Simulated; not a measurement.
**V_Mg-V_O (+1) in a 54-atom cell of MgO (Fm-3m)**

One charge state (+1) of a complex in MgO (Fm-3m), run in a cell of 54 host atoms with 1 Mg and 1 O taken out.

Program: an electronic-structure code. Level of theory: plane-wave PAW DFT, r2SCAN; relaxation and single points of a defect supercell at fixed charge in a uniform background. Results are calculated unless marked as measured.

## (1) Starting point

The cell holds 52 atoms: 26 Mg and 26 O. Its edges and angles: a = 8.925 Å, b = 8.925 Å, c = 8.925 Å, α = 60.0°, β = 60.0°, γ = 60.0°. It derives from MgO (space group Fm-3m). Nearest the centre at fractional (0.583, 0.583, 0.417): Mg32 at 2.35 Å, Mg44 at 2.35 Å, Mg34 at 2.35 Å, O31 at 2.35 Å, Mg46 at 2.35 Å, O43 at 2.35 Å, O33 at 2.35 Å, O45 at 2.35 Å. The cell carries charge +1.

Screening for the image-charge correction: ε∞ = 3.24, ε0 = 10.37, from a response run on this crystal (DFPT, PBEsol) at that run's own cell.

The cell's shortest repeat is 8.9 Å.

Spin is on, and the cell's moment is fixed at 1 μB.

## (2) Relaxation, r2SCAN

Each atom starts 0.05 Å or so off its site in a random direction: a symmetric start keeps its symmetry, and would miss off-centre moves and Jahn–Teller distortions. Forces are taken at one point at (¼, ¼, ¼). The cell holds 1 electron fewer than the neutral one, with a uniform background that keeps it neutral on the whole. The electron count is odd, so at least one spin is unpaired; this run locks the moment at 1 μB.

Contents of qp1_M1.relax/input.yaml:

```yaml
crystal:
  lattice:
    - [0.0, 6.31124291, 6.31124291]
    - [6.31124291, 0.0, 6.31124291]
    - [6.31124291, 6.31124291, 0.0]
  atoms:
    - { symbol: Mg, position: [0.0, 0.0, 0.0] }
    - { symbol: O, position: [0.16666667, 0.16666667, 0.16666667] }
    - { symbol: Mg, position: [0.0, 0.0, 0.33333333] }
    - { symbol: O, position: [0.16666667, 0.16666667, 0.5] }
    - { symbol: Mg, position: [0.0, 0.0, 0.66666667] }
    - { symbol: O, position: [0.16666667, 0.16666667, 0.83333333] }
    - { symbol: Mg, position: [0.0, 0.33333333, 0.0] }
    - { symbol: O, position: [0.16666667, 0.5, 0.16666667] }
    - { symbol: Mg, position: [0.0, 0.33333333, 0.33333333] }
    - { symbol: O, position: [0.16666667, 0.5, 0.5] }
    - { symbol: Mg, position: [0.0, 0.33333333, 0.66666667] }
    - { symbol: O, position: [0.16666667, 0.5, 0.83333333] }
    - { symbol: Mg, position: [0.0, 0.66666667, 0.0] }
    - { symbol: O, position: [0.16666667, 0.83333333, 0.16666667] }
    - { symbol: Mg, position: [0.0, 0.66666667, 0.33333333] }
    - { symbol: O, position: [0.16666667, 0.83333333, 0.5] }
    - { symbol: Mg, position: [0.0, 0.66666667, 0.66666667] }
    - { symbol: O, position: [0.16666667, 0.83333333, 0.83333333] }
    - { symbol: Mg, position: [0.33333333, 0.0, 0.0] }
    - { symbol: O, position: [0.5, 0.16666667, 0.16666667] }
    - { symbol: Mg, position: [0.33333333, 0.0, 0.33333333] }
    - { symbol: O, position: [0.5, 0.16666667, 0.5] }
    - { symbol: Mg, position: [0.33333333, 0.0, 0.66666667] }
    - { symbol: O, position: [0.5, 0.16666667, 0.83333333] }
    - { symbol: Mg, position: [0.33333333, 0.33333333, 0.0] }
    - { symbol: O, position: [0.5, 0.5, 0.16666667] }
    - { symbol: Mg, position: [0.33333333, 0.33333333, 0.33333333] }
    - { symbol: Mg, position: [0.33333333, 0.33333333, 0.66666667] }
    - { symbol: O, position: [0.5, 0.5, 0.83333333] }
    - { symbol: Mg, position: [0.33333333, 0.66666667, 0.0] }
    - { symbol: O, position: [0.5, 0.83333333, 0.16666667] }
    - { symbol: Mg, position: [0.33333333, 0.66666667, 0.33333333] }
    - { symbol: O, position: [0.5, 0.83333333, 0.5] }
    - { symbol: Mg, position: [0.33333333, 0.66666667, 0.66666667] }
    - { symbol: O, position: [0.5, 0.83333333, 0.83333333] }
    - { symbol: Mg, position: [0.66666667, 0.0, 0.0] }
    - { symbol: O, position: [0.83333333, 0.16666667, 0.16666667] }
    - { symbol: Mg, position: [0.66666667, 0.0, 0.33333333] }
    - { symbol: O, position: [0.83333333, 0.16666667, 0.5] }
    - { symbol: Mg, position: [0.66666667, 0.0, 0.66666667] }
    - { symbol: O, position: [0.83333333, 0.16666667, 0.83333333] }
    - { symbol: Mg, position: [0.66666667, 0.33333333, 0.0] }
    - { symbol: O, position: [0.83333333, 0.5, 0.16666667] }
    - { symbol: Mg, position: [0.66666667, 0.33333333, 0.33333333] }
    - { symbol: O, position: [0.83333333, 0.5, 0.5] }
    - { symbol: Mg, position: [0.66666667, 0.33333333, 0.66666667] }
    - { symbol: O, position: [0.83333333, 0.5, 0.83333333] }
    - { symbol: Mg, position: [0.66666667, 0.66666667, 0.0] }
    - { symbol: O, position: [0.83333333, 0.83333333, 0.16666667] }
    - { symbol: O, position: [0.83333333, 0.83333333, 0.5] }
    - { symbol: Mg, position: [0.66666667, 0.66666667, 0.66666667] }
    - { symbol: O, position: [0.83333333, 0.83333333, 0.83333333] }
  host:
    repeats: [3, 3, 3]
    atoms:
      - { symbol: Mg, position: [0.0, 0.0, 0.0] }
      - { symbol: O, position: [0.5, 0.5, 0.5] }
total_charge: 1
basis:
  ecutwfc: 500
  xc_grid: 2
hamiltonian:
  xc: r2scan
  pseudopotentials: { kind: paw, paw: { folder: soft_1 } }
kpoints:
  mp_grid: { grid: [1, 1, 1], shift: [0.25, 0.25, 0.25] }
magnetization:
  spin_polarized: true
  initial_magnetization: 1
  spin_locking: { lock_magnetization: hard }
scf:
  occupations: { method: fixed }
  max_iter: 60
output:
  forces: true
  charged_corrections:
    epsilon: 3.24
    static_epsilon: 10.37
    defect_position: [0.583333, 0.583333, 0.416667]
relax:
  f_tol: 0.02
  max_steps: 80
  random_displacement: { amplitude: 0.05, seed: 3370 }
checkpoint:
  write: "../qp1_M1.relax.run"
  compress: false
  write_wavefunctions: true
  write_every: 100000
```

On the command line:

```sh
dft run input.yaml --threads 4 --pin off --max-ram 7536MiB --backend cpu --events-out ev --progress --plain --runs-dir out
```

Numbers of over 12 decimals in the logs are rounded to 6 here.

What it wrote:

```text
[... repeated set-up lines and file paths are left out, and long positions are rounded to six places ...]
Warning: This run holds its total moment fixed (magnetization.spin_locking.lock_magnetization: hard) and mixes its density by anderson or broyden (scf.mixing.algorithm, typed or taken by auto). [...]
Engine: dft, x86_64-unknown-linux-gnu
Pseudopotentials: kind: paw
Pseudopotential: Mg, paw, valence charge 10, recommended cutoff 500 eV (meta_gga), soft_1/Mg.paw
Pseudopotential: O, paw, valence charge 6, recommended cutoff 500 eV (meta_gga), soft_1/O.paw
Functional definition: r2SCAN
  parameter k0 = 0.174
  parameter k1 = 0.065
  parameter a1 = 4.9479
  exchange = r2scan_x(k0 = k0, k1 = k1, a1 = a1)
  correlation = r2scan_c
Crystal: 52 atoms, lattice volume = 502.776 Å³
Basis set: ecut = 500 eV, 12675 PW (Γ), exchange–correlation on 144×144×144 points (8 copies of the dense FFT grid, shifted against one another)
Bands: 260, of which v1, the nominal top of the filled ones, is band 208 counted from 1 (207 counted from 0)
Symmetry: 1 space group operations
k-points: 1
Non-local potential: Mg, projectors of the file, l = 0: 3, l = 1: 2, l = 2: 1
Non-local potential: O, projectors of the file, l = 0: 2, l = 1: 2, l = 2: 1
PAW form: soft (Blöchl's): semilocal exchange-correlation on the pseudo side does not see the compensation charge
PAW frozen core: Mg, regenerated for the run's functional (the file was generated under x = pbe(κ = 0.804, μ = 0.219515), c = pbe(β = 0.066725))
PAW frozen core: O, regenerated for the run's functional (the file was generated under x = pbe(κ = 0.804, μ = 0.219515), c = pbe(β = 0.066725))
PAW one-centre angular grid: Mg, 302 points (default); XC on 224 Gauss nodes
PAW one-centre angular grid: O, 302 points (default); XC on 160 Gauss nodes
Initial density: superposition of atomic densities (chi_scale 0.1, normalization cell, long waves kept (reshape's long-wave potential 0.32 eV rms))
Starting moments: Σ|m| = 1 μB on 52 of 52 sites
Initial wavefunctions: pseudopotential atomic-orbital guess
Functional: x = r2scan, c = r2scan; τ floored in thin density (d = 2e-4 eV/Å³)
SCF iter   1: F=—  HF=-64946.917499 eV  |F-HF|=—  |Δ(HF+E_count)|=         —  Δρ=4.89e-2 (↑4.04e-2 ↓4.89e-2)  dr2=2.42e1  dr2_τ=4.80e-1  dr2_m=6.02e-1  M=1.000 μB ∫|m|=1.073 μB  β_m=1.20  ethr=3.10e-3  ⟨swp⟩=5.0  Hψ=1507  notcnv=0  defer=100
preconditioner: auto → Resta (q_TF=auto, 2.642 Å⁻¹)  ε∞=3.1  [insulator: Δε(μ)=0.374 eV  Ē_g=16.617 eV  n_scr=168 (ndim 8)  ℏωp=23.8 eV  f_vac=0.003  ε∞_Penn≈3.1]
spin=Collinear: Resta preconditioning applied to the charge; magnetization (m = ρ↑ − ρ↓) channel mixes plain (no charge-response kernel on spin).
SCF iter   2: F=—  HF=-64951.043325 eV  |F-HF|=—  |Δ(HF+E_count)|=    4.13e0  Δρ=3.02e-2 (↑3.02e-2 ↓2.97e-2)  dr2=1.22e1  dr2_τ=8.94e-2  dr2_m=4.63e-3  M=1.000 μB ∫|m|=1.156 μB  β_m=1.20  ethr=3.10e-3  ⟨swp⟩=3.0  Hψ=978  notcnv=0  defer=100  κ⁻¹=1.0e0(r=1)
SCF iter   3: F=—  HF=-64954.370559 eV  |F-HF|=—  |Δ(HF+E_count)|=    3.33e0  Δρ=3.14e-2 (↑1.11e-2 ↓3.14e-2)  dr2=7.49e0  dr2_τ=1.51e-1  dr2_m=9.22e-1  M=1.000 μB ∫|m|=1.303 μB  β_m=1.20  ethr=2.94e-3  ⟨swp⟩=2.5  Hψ=860  notcnv=0  defer=99  κ⁻¹=8.5e-2(r=2)
SCF iter   4: F=—  HF=-64954.515702 eV  |F-HF|=—  |Δ(HF+E_count)|=   1.45e-1  Δρ=2.35e-2 (↑1.08e-2 ↓2.35e-2)  dr2=5.34e0  dr2_τ=6.92e-2  dr2_m=3.66e-1  M=1.000 μB ∫|m|=1.260 μB  β_m=1.20  ethr=1.80e-3  ⟨swp⟩=2.0  Hψ=596  notcnv=0  defer=100  κ⁻¹=1.2e-2(r=3)
SCF iter   5: F=—  HF=-64955.169151 eV  |F-HF|=—  |Δ(HF+E_count)|=   6.53e-1  Δρ=2.01e-2 (↑5.90e-3 ↓2.01e-2)  dr2=2.61e0  dr2_τ=6.51e-2  dr2_m=4.67e-1  M=1.000 μB ∫|m|=1.278 μB  β_m=1.20  ethr=1.29e-3  ⟨swp⟩=2.0  Hψ=654  notcnv=0  defer=99  κ⁻¹=2.9e-3(r=4)
SCF iter   6: F=—  HF=-64955.317832 eV  |F-HF|=—  |Δ(HF+E_count)|=   1.49e-1  Δρ=9.96e-3 (↑3.31e-3 ↓9.96e-3)  dr2=7.26e-1  dr2_τ=1.22e-2  dr2_m=1.03e-1  M=1.000 μB ∫|m|=1.222 μB  β_m=1.20  ethr=6.28e-4  ⟨swp⟩=2.0  Hψ=607  notcnv=0  defer=101  κ⁻¹=2.8e-3(r=5)
SCF iter   7: F=—  HF=-64955.296331 eV  |F-HF|=—  |Δ(HF+E_count)|=   2.15e-2  Δρ=4.64e-3 (↑2.75e-3 ↓4.64e-3)  dr2=2.04e-1  dr2_τ=2.18e-3  dr2_m=1.34e-2  M=1.000 μB ∫|m|=1.190 μB  β_m=1.20  ethr=1.75e-4  ⟨swp⟩=2.0  Hψ=645  notcnv=0  defer=98  κ⁻¹=1.0e-3(r=6)
SCF iter   8: F=—  HF=-64955.300785 eV  |F-HF|=—  |Δ(HF+E_count)|=   4.45e-3  Δρ=2.88e-3 (↑2.35e-3 ↓2.88e-3)  dr2=8.08e-2  dr2_τ=1.17e-3  dr2_m=3.12e-3  M=1.000 μB ∫|m|=1.186 μB  β_m=1.20  ethr=4.91e-5  ⟨swp⟩=2.0  Hψ=512  notcnv=0  defer=101  κ⁻¹=9.9e-4(r=7)
SCF iter   9: F=—  HF=-64955.324211 eV  |F-HF|=—  |Δ(HF+E_count)|=   2.34e-2  Δρ=4.65e-3 (↑1.40e-3 ↓4.65e-3)  dr2=1.47e-1  dr2_τ=2.83e-3  dr2_m=2.46e-2  M=1.000 μB ∫|m|=1.191 μB  β_m=1.20  ethr=1.95e-5  ⟨swp⟩=2.5  Hψ=595  notcnv=0  defer=101  κ⁻¹=3.3e-4(r=8)
SCF iter  10: F=—  HF=-64955.359158 eV  |F-HF|=—  |Δ(HF+E_count)|=   3.49e-2  Δρ=2.05e-2 (↑9.17e-4 ↓2.05e-2)  dr2=2.97e0  dr2_τ=4.64e-2  dr2_m=4.86e-1  M=1.000 μB ∫|m|=1.285 μB  β_m=1.20  ethr=1.95e-5  ⟨swp⟩=2.0  Hψ=607  notcnv=0  defer=101  κ⁻¹=2.6e-4(r=8)
SCF iter  11: F=—  HF=-64955.332509 eV  |F-HF|=—  |Δ(HF+E_count)|=   2.66e-2  Δρ=1.15e-2 (↑8.88e-4 ↓1.15e-2)  dr2=9.49e-1  dr2_τ=1.48e-2  dr2_m=1.52e-1  M=1.000 μB ∫|m|=1.211 μB  β_m=1.20  ethr=1.95e-5  ⟨swp⟩=2.0  Hψ=572  notcnv=0  defer=101  κ⁻¹=1.1e-4(r=8)
SCF iter  12: F=—  HF=-64955.333673 eV  |F-HF|=—  |Δ(HF+E_count)|=   1.16e-3  Δρ=4.63e-3 (↑5.61e-4 ↓4.63e-3)  dr2=1.52e-1  dr2_τ=2.43e-3  dr2_m=2.46e-2  M=1.000 μB ∫|m|=1.194 μB  β_m=1.20  ethr=1.95e-5  ⟨swp⟩=2.0  Hψ=526  notcnv=0  defer=101  κ⁻¹=9.8e-5(r=8)
SCF iter  13: F=—  HF=-64955.333325 eV  |F-HF|=—  |Δ(HF+E_count)|=   3.48e-4  Δρ=2.19e-3 (↑3.44e-4 ↓2.19e-3)  dr2=3.42e-2  dr2_τ=5.54e-4  dr2_m=5.43e-3  M=1.000 μB ∫|m|=1.185 μB  β_m=1.20  ethr=1.95e-5  ⟨swp⟩=2.0  Hψ=430  notcnv=0  defer=101  κ⁻¹=7.1e-5(r=8)
SCF iter  14: F=—  HF=-64955.334010 eV  |F-HF|=—  |Δ(HF+E_count)|=   6.85e-4  Δρ=9.93e-4 (↑2.03e-4 ↓9.93e-4)  dr2=6.67e-3  dr2_τ=1.14e-4  dr2_m=1.02e-3  M=1.000 μB ∫|m|=1.180 μB  β_m=1.20  ethr=8.23e-6  ⟨swp⟩=2.0  Hψ=512  notcnv=0  defer=101  κ⁻¹=3.0e-5(r=8)
SCF iter  15: F=—  HF=-64955.335467 eV  |F-HF|=—  |Δ(HF+E_count)|=   1.46e-3  Δρ=2.95e-3 (↑1.69e-4 ↓2.95e-3)  dr2=6.11e-2  dr2_τ=9.73e-4  dr2_m=1.00e-2  M=1.000 μB ∫|m|=1.182 μB  β_m=1.20  ethr=1.61e-6  ⟨swp⟩=2.0  Hψ=575  notcnv=0  defer=101  κ⁻¹=2.9e-5(r=8)
SCF iter  16: F=—  HF=-64955.335118 eV  |F-HF|=—  |Δ(HF+E_count)|=   3.49e-4  Δρ=4.43e-4 (↑1.04e-4 ↓4.43e-4)  dr2=1.34e-3  dr2_τ=2.18e-5  dr2_m=2.24e-4  M=1.000 μB ∫|m|=1.178 μB  β_m=1.20  ethr=1.61e-6  ⟨swp⟩=2.0  Hψ=509  notcnv=0  defer=101  κ⁻¹=8.6e-6(r=8)
[...]
SCF iter   6: F=—  HF=-64958.610023 eV  |F-HF|=—  |Δ(HF+E_count)|=   1.52e-5  Δρ=2.72e-5 (↑2.13e-5 ↓2.72e-5)  dr2=6.83e-6  dr2_τ=1.54e-7  dr2_m=7.00e-7  M=1.000 μB ∫|m|=1.163 μB  β_m=1.20  ethr=4.25e-8  ⟨swp⟩=2.0  Hψ=529  notcnv=0  defer=94  κ⁻¹=5.2e-4(r=5)
SCF iter   7: F=—  HF=-64958.610591 eV  |F-HF|=—  |Δ(HF+E_count)|=   5.68e-4  Δρ=2.34e-5 (↑9.94e-6 ↓2.34e-5)  dr2=4.12e-6  dr2_τ=7.29e-8  dr2_m=4.84e-7  M=1.000 μB ∫|m|=1.163 μB  β_m=1.20  ethr=1.65e-9  ⟨swp⟩=2.0  Hψ=711  notcnv=0  defer=94  κ⁻¹=1.5e-4(r=6)
SCF iter   8: F=—  HF=-64958.610591 eV  |F-HF|=—  |Δ(HF+E_count)|=   8.68e-8  Δρ=1.24e-5 (↑7.97e-6 ↓1.24e-5)  dr2=1.34e-6  dr2_τ=1.94e-8  dr2_m=9.55e-8  M=1.000 μB ∫|m|=1.163 μB  β_m=1.20  ethr=9.92e-10  ⟨swp⟩=2.0  Hψ=507  notcnv=0  defer=94  κ⁻¹=1.1e-4(r=7)
SCF iter   9: F=—  HF=-64958.610591 eV  |F-HF|=—  |Δ(HF+E_count)|=   2.42e-7  Δρ=9.93e-6 (↑4.39e-6 ↓9.93e-6)  dr2=7.34e-7  dr2_τ=1.47e-8  dr2_m=8.84e-8  M=1.000 μB ∫|m|=1.163 μB  β_m=1.20  ethr=3.23e-10  ⟨swp⟩=2.0  Hψ=613  notcnv=0  defer=94  κ⁻¹=1.5e-5(r=8)
SCF iter  10: F=—  HF=-64958.610591 eV  |F-HF|=—  |Δ(HF+E_count)|=  7.57e-10  Δρ=3.33e-6 (↑2.72e-6 ↓3.33e-6)  dr2=9.30e-8  dr2_τ=1.89e-9  dr2_m=3.43e-9  M=1.000 μB ∫|m|=1.163 μB  β_m=1.20  ethr=2.41e-11  ⟨swp⟩=2.0  Hψ=1437  notcnv=0  κ⁻¹=1.2e-5(r=8)
SCF iter  11: F=—  HF=-64958.610591 eV  |F-HF|=—  |Δ(HF+E_count)|=   3.07e-8  Δρ=1.36e-6 (↑1.25e-6 ↓1.36e-6)  dr2=1.96e-8  dr2_τ=4.24e-10  dr2_m=8.82e-10  M=1.000 μB ∫|m|=1.163 μB  β_m=1.20  ethr=2.24e-11  ⟨swp⟩=3.0  Hψ=1233  notcnv=0  κ⁻¹=6.1e-6(r=8)
SCF iter  12: F=-64958.610591 eV  HF=-64958.610591 eV  |F-HF|=6.69e-10  |Δ(HF+E_count)|=   6.98e-9  Δρ=9.52e-7 (↑5.17e-7 ↓9.52e-7)  dr2=6.95e-9  dr2_τ=1.61e-10  dr2_m=7.27e-10  M=1.000 μB ∫|m|=1.163 μB  ethr=4.73e-12  ⟨swp⟩=3.0  Hψ=985  notcnv=0
SCF 7 converged in 12 iterations: F = -64958.610591 eV  dr2 = 6.95e-9
relax step   7: F+E_penalty+E_count = -64958.61059103 eV  Δ(F+E_penalty+E_count) = -4.367e-4 eV  max|allowed force component| = 5.210e-3 eV/Å  Δτ_max = 0.0043 Å  (12 SCF iters, accepted)
NSCF: frozen V_eff on 1 k-points
the band table was solved once a step of the walk had ended and its energy, with any forces and stress, was formed, with the checks that follow a solve (2251 applications of the Hamiltonian). They found nothing against the state; [...]
iter 1 solved again at ethr=1.64e-12 eV; its pass at ethr=3.10e-3 eV (dr2=6.79e-9 eV) is discarded
SCF iter   1: F=—  HF=-64958.610591 eV  |F-HF|=—  |Δ(HF+E_count)|=         —  Δρ=9.51e-7 (↑5.16e-7 ↓9.51e-7)  dr2=6.95e-9  dr2_τ=1.62e-10  dr2_m=7.25e-10  M=1.000 μB ∫|m|=1.163 μB  β_m=1.20  ethr=1.64e-12  ⟨swp⟩=2.0  Hψ=1585  notcnv=0
SCF iter   2: F=-64958.610591 eV  HF=-64958.610591 eV  |F-HF|=1.78e-9  |Δ(HF+E_count)|=   1.32e-9  Δρ=4.56e-7 (↑4.56e-7 ↓4.37e-7)  dr2=2.44e-9  dr2_τ=5.55e-11  dr2_m=8.56e-11  M=1.000 μB ∫|m|=1.163 μB  ethr=1.64e-12  ⟨swp⟩=2.0  Hψ=932  notcnv=0
SCF 8 converged in 2 iterations: F = -64958.610591 eV  dr2 = 2.44e-9
NSCF: frozen V_eff on 1 k-points
the band table was solved once a step of the walk had ended and its energy, with any forces and stress, was formed, with the checks that follow a solve (1568 applications of the Hamiltonian). They found nothing against the state; [...]
SCF converged after 2 iterations
Stability not checked: this state was not tested for a lower state beside it, because the mixer in use, unlike msr1, does not test its closes by its own steps (another_mixer; see scf.mixing.algorithm and scf.lower_state_search)
Magnetization: 1.0000 μB (208.0000 up, 207.0000 down)
Absolute magnetization: 1.1619 μB (∫|ρ↑−ρ↓|, with the PAW one-centre terms)
Spin contamination: 0.0032 ħ² per cell (⟨S²⟩ above its minimum at these occupations)
Per-site moments (μB) at R_I (Å): [(0.00101097, 0.844319), (0.00603886, 0.863243), (-0.000178236, 0.863243), [... 49 left out ...]
Free energy (F): -64958.610591 eV
Harris-Foulkes:  -64958.610591 eV  (|F-HF|=1.78e-9)
Internal energy: -64958.610591 eV  (E = F + TS)
E sigma→0 (E₀):  -64958.610591 eV
Fermi energy:    7.356935 (↑ 7.316537, ↓ 7.356935) eV
--- Per-component energies (eV) ---
  E_band       = -8329.249404
  E_kinetic    = 6339.663949
  E_local      = -46462.585166  (includes V_loc(G=0)·N_el)
  E_nonlocal   = 6413.212240
  E_hartree    = 15751.068859
  E_xc         = -2553.240234
  E_vxc        = -3679.203757  (∫ρ·V_xc dr)
  E_paw        = -12197.526802  (= ΣΔE_a)
  E_vpaw       = -2678.466699  (= ΣTr[D̂ρ^β])
  E_aug_tail   = 0.006638  (compensation charges beyond the density's cutoff)
  E_vtau       = 235.986532  (kinetic-family band-sum trace: ∫τ·v_τ [+ j·A + Jᵃ·Aᵃ] dr)
  E_ewald      = -32247.698195
  E_core_change = -1.511879  (= ΣΔE_core)
  E_smearing   = -0.000000  (= −TS)
  E_closure    = 0.000000  (closes the sum)
  E_deformation_potential = 17.658951  (in the stress; not in F)
  Σ components = -64958.610591   (vs F -64958.610591, Δ=0.00e0)
--- Forces (eV/Å), atoms counted from 1 ---
  atom   1  Mg    -0.00145171     0.00133591     0.00428000
  atom   2  O      0.00231015    -0.00089148     0.00082043
  [... 23 atoms left out ...]
  atom  26  O     -0.00253397    -0.00405749    -0.00186249
  [... 1 atom left out ...]
  atom  28  Mg    -0.00148954    -0.00034982     0.00557794
  [... 2 atoms left out ...]
  atom  31  O     -0.00191940    -0.00235338     0.00070981
  atom  32  Mg    -0.00118889    -0.00019720     0.00238296
  atom  33  O     -0.00353525     0.00124946    -0.00088379
  atom  34  Mg    -0.00007050    -0.00153888     0.00090578
  [... 8 atoms left out ...]
  atom  43  O      0.00229602     0.00064866    -0.00092495
  atom  44  Mg     0.00142369     0.00021321    -0.00047642
  atom  45  O     -0.00091846     0.00297273    -0.00046561
  atom  46  Mg    -0.00036703    -0.00016782     0.00445129
  [... 6 atoms left out ...]
  max |Σ_I F_I| component: 1.95e-2 eV/Å
--- Charged-cell corrections in eV (Makov–Payne, q = +1.000 e, ε = 10.370) ---
  F (periodic)     = -64958.610591  (uncorrected; the corrections below are reported, never added to it)
  E_corr1          = +0.252188  (monopole, q²α_M/2εL)
  F Makov-Payne    = -64958.358403  (F + E_corr1; no measured alignment; for a localised charge, not one spread in a band: unchecked)
  no potential alignment in this run, which stands beside a crystal: run the host's input off dft write-host-input, and read the two finished runs by dft place-levels (neither reads a slab, a wire or a sheet, whose cell leaves a vacuum)
--- Band table (eV) ---
  k-point 0 ↑: bands = ["-68.0316", "-68.0295", "-68.0146", "-67.9494", [... 252 left out ...] "20.7647", "20.7702", "20.8009", "20.8991"]
  k-point 0 ↓: bands = ["-68.0321", "-68.0299", "-68.0146", "-67.9495", [... 252 left out ...] "20.7882", "20.8055", "20.8478", "20.9379"]
--- Relaxed structure (7 steps of the walk, 6 accepted, 0 SCFs on fresh bases) ---
  F+E_penalty+E_count = -64958.61059103 eV   max|allowed force component| = 5.210e-3 eV/Å
  atoms:
    - { symbol: Mg, position: [0.002836, 0.002048, -0.000889] }
    - { symbol: O, position: [0.167462, 0.166214, 0.165834] }
    [... 23 atoms left out ...]
    - { symbol: O, position: [0.501062, 0.500120, 0.171320] }
    [... 1 atom left out ...]
    - { symbol: Mg, position: [0.322356, 0.321454, 0.678666] }
    [... 2 atoms left out ...]
    - { symbol: O, position: [0.488463, 0.840937, 0.158849] }
    - { symbol: Mg, position: [0.323799, 0.684538, 0.315099] }
    - { symbol: O, position: [0.489480, 0.840702, 0.511940] }
    - { symbol: Mg, position: [0.322673, 0.683203, 0.678014] }
    [... 8 atoms left out ...]
    - { symbol: O, position: [0.841958, 0.487416, 0.158563] }
    - { symbol: Mg, position: [0.685623, 0.322834, 0.314899] }
    - { symbol: O, position: [0.841314, 0.488787, 0.511810] }
    - { symbol: Mg, position: [0.683993, 0.321770, 0.677979] }
    [... 6 atoms left out ...]
```

Wall time 5.3 min (4 threads of Intel Xeon Platinum 8259CL at 2.50GHz (Skylake/Cascade Lake), shared host); peak memory 2.4 GiB.

The steps of the relaxation:

```tsv
step	energy less that of the first step (eV)	largest force component (eV/Å)
1	0.0000	3.1127
2	-2.6551	0.8323
3	-3.2101	0.5610
4	-3.2683	0.1336
5	-3.2636	0.2454
6	-3.2747	0.0353
7	-3.2752	0.0052
```

Relaxation step 5 was tried and not accepted.

The atoms that moved most (Å, from the sites as typed, ahead of the random displacement, the mean shift of all atoms taken out):

```tsv
atom	dx	dy	dz	length
Mg44	-0.182	-0.002	0.049	0.188
Mg32	-0.001	-0.180	0.049	0.187
Mg34	0.177	0.000	0.033	0.180
Mg46	-0.001	0.176	0.032	0.179
Mg28	0.002	0.002	-0.148	0.148
O43	-0.129	-0.002	-0.029	0.133
O31	0.000	-0.127	-0.029	0.130
O33	0.123	0.004	-0.024	0.125
```

The largest force component ends at 0.0052 eV/Å, within the tolerance of 0.02 eV/Å. The energy fell by 3.28 eV, counted from the randomly displaced start.

Neighbours of the ideal centre at the end:

```tsv
atom	distance (Å)
O31	2.451
O33	2.453
O45	2.456
O43	2.459
Mg32	2.488
Mg44	2.495
Mg34	2.495
Mg46	2.500
```

(Part 1 of 2 ends here.)

[Logs are printed without paths, hosts, clocks, repeated set-up lines and the standing remarks that a program may print on its own settings, such as how far it seeks lower states.]

[Hosts, paths, dates, database ids (printed as entryN), source tags and the programs' standing remarks are cut or masked in the printed files.]

[A defect's name tells the site on which it was built; relaxed atoms can leave that site.]

[For some hosts the program warned that the k-mesh of the response run may be too coarse for force constants and the static dielectric constant; such warnings are not shown here.]
